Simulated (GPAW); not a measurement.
# Mg2C3: what the settings do to the optical spectrum

Aim: to see which settings the spectrum of Mg2C3 depends on, and what each costs.

Calculated with GPAW 26.7.0; DFT, RPBE, plane-wave PAW (GPAW data sets), scalar-relativistic, RPA, optical limit.

Report form: the programs' logs are mostly left out.

## (1) The starting structure

It takes space group C2/m (No. 12, monoclinic). Conventional cell: a = 4.831 Å, b = 4.700 Å, c = 4.987 Å, α = 90.00°, β = 104.25°, γ = 90.00°. Nearest to Mg lie 6 C at 2.24 to 2.55 Å. C has 2 C at 1.34 Å and 2 Mg at 2.35 Å nearest. C has 1 C at 1.34 Å and 5 Mg at 2.24 to 2.55 Å nearest. Farther neighbours are not listed.

## (2) Ground state

First the ground state: is it a metal or has it a gap?

This step: DFT, RPBE, plane-wave PAW (GPAW data sets), scalar-relativistic, ground state (GPAW 26.7.0).

Contents of gs.py:

```python
from ase import Atoms
from ase.dft.bandgap import bandgap
from gpaw import GPAW, PW, FermiDirac

atoms = Atoms(['Mg', 'Mg', 'C', 'C', 'C'],
              cell=[[2.41550000, -2.35000000, 0.00000000],
                    [2.41550000, 2.35000000, 0.00000000],
                    [-1.22707000, 0.00000000, 4.83328000]],
              scaled_positions=[[0.19130000, 0.19130000, 0.79890000],
                                [0.80870000, 0.80870000, 0.20110000],
                                [0.50000000, 0.50000000, 0.50000000],
                                [0.70110000, 0.70110000, 0.73850000],
                                [0.29890000, 0.29890000, 0.26150000]],
              pbc=[True, True, True])
atoms.calc = GPAW(mode=PW(500), xc='RPBE', kpts={'size': (7, 7, 5), 'gamma': True},
                  occupations=FermiDirac(0.05), maxiter=150, txt='gs.txt')
print('energy (eV)', atoms.get_potential_energy())
print('Fermi level (eV)', atoms.calc.get_fermi_level())
print('valence electrons', atoms.calc.get_number_of_electrons())
print('gap (eV)', bandgap(atoms.calc, output=None)[0])
print('direct gap (eV)', bandgap(atoms.calc, direct=True, output=None)[0])
atoms.calc.write('gs.gpw')
```

On the command line:

```
$ OMP_NUM_THREADS=1 python gs.py
```

Run time: 37 s. Hardware: 1 thread of Arm Neoverse V2, shared host; peak memory 0.2 GiB.

Read-outs, printed or worked out from the files:

```
energy                 : -28.06 eV
Fermi energy           : 7.134 eV
gap on the k-mesh      : 1.946 eV
direct gap on the mesh : 2.633 eV
electrons              : 32
```

There is a gap, 1.95 eV on this mesh (points off the mesh can give less), so no carriers' term is needed.

## (3) Bands for the response

The response needs many more empty bands than the density does.

This step: DFT, RPBE, plane-wave PAW (GPAW data sets), scalar-relativistic, bands at fixed density (GPAW 26.7.0).

Contents of nscf.py:

```python
from ase.dft.bandgap import bandgap
from gpaw import GPAW, FermiDirac

calc = GPAW('gs.gpw').fixed_density(kpts={'size': (8, 8, 6), 'gamma': True}, nbands=43, convergence={'bands': 37},
                                    occupations=FermiDirac(0.001), txt='nscf.txt')
print('gap (eV)', bandgap(calc, output=None)[0])
print('direct gap (eV)', bandgap(calc, direct=True, output=None)[0])
print('top band over the Fermi level (eV)', min(calc.get_eigenvalues(kpt=k)[36] for k in range(len(calc.get_ibz_k_points()))) - calc.get_fermi_level())
calc.write('full.gpw', mode='all')
```

On the command line:

```
$ OMP_NUM_THREADS=1 python nscf.py
```

Wall time 3.2 min (1 thread); peak memory 0.3 GiB.

Read-outs, printed or worked out from the files:

- gap on the k-mesh: 1.756 eV
- direct gap on the mesh: 2.449 eV

## (4) Dielectric function, RPA

Local fields let the induced charge screen the field inside the cell, which as a rule lowers ε, most along directions where the density is uneven.

This step: DFT, RPBE, plane-wave PAW (GPAW data sets), scalar-relativistic, RPA, optical limit (GPAW 26.7.0).

Contents of df.py:

```python
from gpaw.response.df import DielectricFunction

df = DielectricFunction('full.gpw', frequencies={'type': 'nonlinear', 'domega0': 0.03, 'omega2': 8},
                        ecut=50,
                        eta=0.2,
                        nbands=37,
                        txt='df.txt')
for direction in ['x', 'y', 'z']:
    df.get_dielectric_function(xc='RPA', direction=direction, filename=f'df_{direction}.csv')
```

On the command line:

```
$ OMP_NUM_THREADS=1 python df.py
```

Elapsed: 18 s, on 1 thread; peak memory 0.25 GiB.

Read-outs, printed or worked out from the files:

| Property | Result |
| --- | --- |
| electronic dielectric constant ε∞, mean over x, y and z (by symmetry where fewer were run) | 6.750 |

Sum at mesh points, not converged in k; values under the direct gap are tails of Lorentzian lines. Im ε against photon energy; read off at these points:

```
photon energy (eV)   E ∥ x   E ∥ y   E ∥ z
              0.00       0       0       0
              0.50  0.0471  0.0308  0.0931
              1.00   0.105  0.0680   0.211
              1.50   0.194   0.123   0.401
              2.00   0.378   0.228   0.830
              2.50    1.09   0.552    2.66
              3.00    3.46    1.98    8.10
              3.50    5.71    4.96    16.1
              4.00    6.78    4.87    13.8
              4.38    8.24    4.76    11.2
              4.50    8.16    4.56    10.5
              5.00    7.06    3.23    7.48
              5.50    5.94    2.58    6.45
              6.00    3.91    2.06    6.04
              6.50    3.50    2.40    5.62
              7.00    3.56    3.64    5.31
              7.50    3.77    4.57    4.35
              7.67    3.80    4.76    4.00
              8.00    4.31    4.58    3.49
              8.50    3.80    4.15    2.77
              9.00    4.59    3.97    2.31
              9.28    4.62    3.83    2.21
              9.50    4.59    3.89    2.24
             10.00    4.29    3.69    3.07
             10.50    3.21    3.56    2.98
             11.00    2.63    3.66    2.72
             11.50    2.18    3.33    2.00
             12.00    1.83    3.12    1.85
             12.50    1.79    2.87    1.66
             13.00    1.48    2.51    1.56
             13.50    1.46    2.15    1.33
             14.00    1.28    1.49    1.26
             14.50    1.27    1.41    1.15
```

## (5) Coarser mesh, 6×6×4

The spectrum is a sum over the zone, so the mesh is the first thing to converge.

This step: DFT, RPBE, plane-wave PAW (GPAW data sets), scalar-relativistic, bands at fixed density (GPAW 26.7.0).

Changes to nscf.py since step 3:

```diff
@@ -3,3 +3,3 @@
 
-calc = GPAW('gs.gpw').fixed_density(kpts={'size': (8, 8, 6), 'gamma': True}, nbands=43, convergence={'bands': 37},
+calc = GPAW('gs.gpw').fixed_density(kpts={'size': (6, 6, 4), 'gamma': True}, nbands=43, convergence={'bands': 37},
                                     occupations=FermiDirac(0.001), txt='nscf.txt')
```

On the command line:

```
$ OMP_NUM_THREADS=1 python nscf.py
```

It took 79 s on 1 thread; peak memory 0.21 GiB.

Against step 3 (now k-mesh 6×6×4), the gap on the k-mesh stays at 1.76 eV.

## (6) Dielectric function on the coarser mesh, 6×6×4

A change of the response mesh tests the sum over the zone.

This step: DFT, RPBE, plane-wave PAW (GPAW data sets), scalar-relativistic, RPA, optical limit (GPAW 26.7.0).

Changes to df.py since step 4:

```diff
@@ -7,3 +7,3 @@
                         txt='df.txt')
-for direction in ['x', 'y', 'z']:
+for direction in ['x']:
     df.get_dielectric_function(xc='RPA', direction=direction, filename=f'df_{direction}.csv')
```

On the command line:

```
$ OMP_NUM_THREADS=1 python df.py
```

It took 8.5 s on 1 thread; peak memory 0.24 GiB.

Numbers from this step:

| Quantity | Value |
| --- | --- |
| electronic dielectric constant ε∞ along x | 6.116 |

The sum runs over mesh points 0.32 Å⁻¹ apart with no interpolation, so peaks are partly noise of the mesh, and static values can be far off.

The runs together. Table of Im ε by photon energy; read off at these points:

```
photon energy (eV)  base run  dielectric function on the coarser mesh, 6×6×4
              0.00         0                                               0
              0.50    0.0471                                          0.0438
              1.00     0.105                                          0.0975
              1.50     0.194                                           0.180
              2.00     0.378                                           0.362
              2.50      1.09                                            1.20
              3.00      3.46                                            2.41
              3.50      5.71                                            4.81
              4.00      6.78                                            7.12
              4.38      8.24                                            6.41
              4.50      8.16                                            7.12
              4.89      7.04                                            9.21
              5.00      7.06                                            8.70
              5.50      5.94                                            5.48
              6.00      3.91                                            3.62
              6.50      3.50                                            3.09
              7.00      3.56                                            3.99
              7.50      3.77                                            4.22
              8.00      4.31                                            4.20
              8.50      3.80                                            4.08
              9.00      4.59                                            4.13
              9.28      4.62                                            4.12
              9.50      4.59                                            4.67
             10.00      4.29                                            4.14
             10.50      3.21                                            3.56
             11.00      2.63                                            2.42
             11.50      2.18                                            2.00
             12.00      1.83                                            2.01
             12.50      1.79                                            1.68
             13.00      1.48                                            1.51
             13.50      1.46                                            1.39
             14.00      1.28                                            1.47
             14.50      1.27                                            1.28
```

ε∞ along x goes from 6.29 to 6.12, in 42 % of the base run's time with the bands' step included (this step alone took 8.5 s, against 18 s). The two runs hold different numbers of directions, so their times don't compare closely.

## (7) Outcome

| Property | Result |
| --- | --- |
| electronic dielectric constant ε∞, mean over x, y and z (by symmetry where fewer were run) (RPA) | 6.75 |

ε∞ moves in “dielectric function on the coarser mesh, 6×6×4, E ∥ x” (-3 %). On the mesh the gap is 1.76 eV and the least direct gap 2.45 eV, so on this mesh the band edges lie at different points. Excitons and phonon-assisted transitions are missing; RPBE gaps are as a rule too small, which pulls the onset down and ε∞ up. In the base run the sum runs over mesh points 0.24 Å⁻¹ apart with no interpolation, so peaks are partly noise of the mesh and static values carry its error.

[Machine, clock and banner lines and Python warnings are left out of the logs.]

[Logs are printed without paths, hosts, clocks, repeated set-up lines and the standing remarks that a program may print on its own settings, such as how far it seeks lower states.]

[Hosts, paths, dates, database ids (printed as entryN), source tags and the programs' standing remarks are cut or masked in the printed files.]
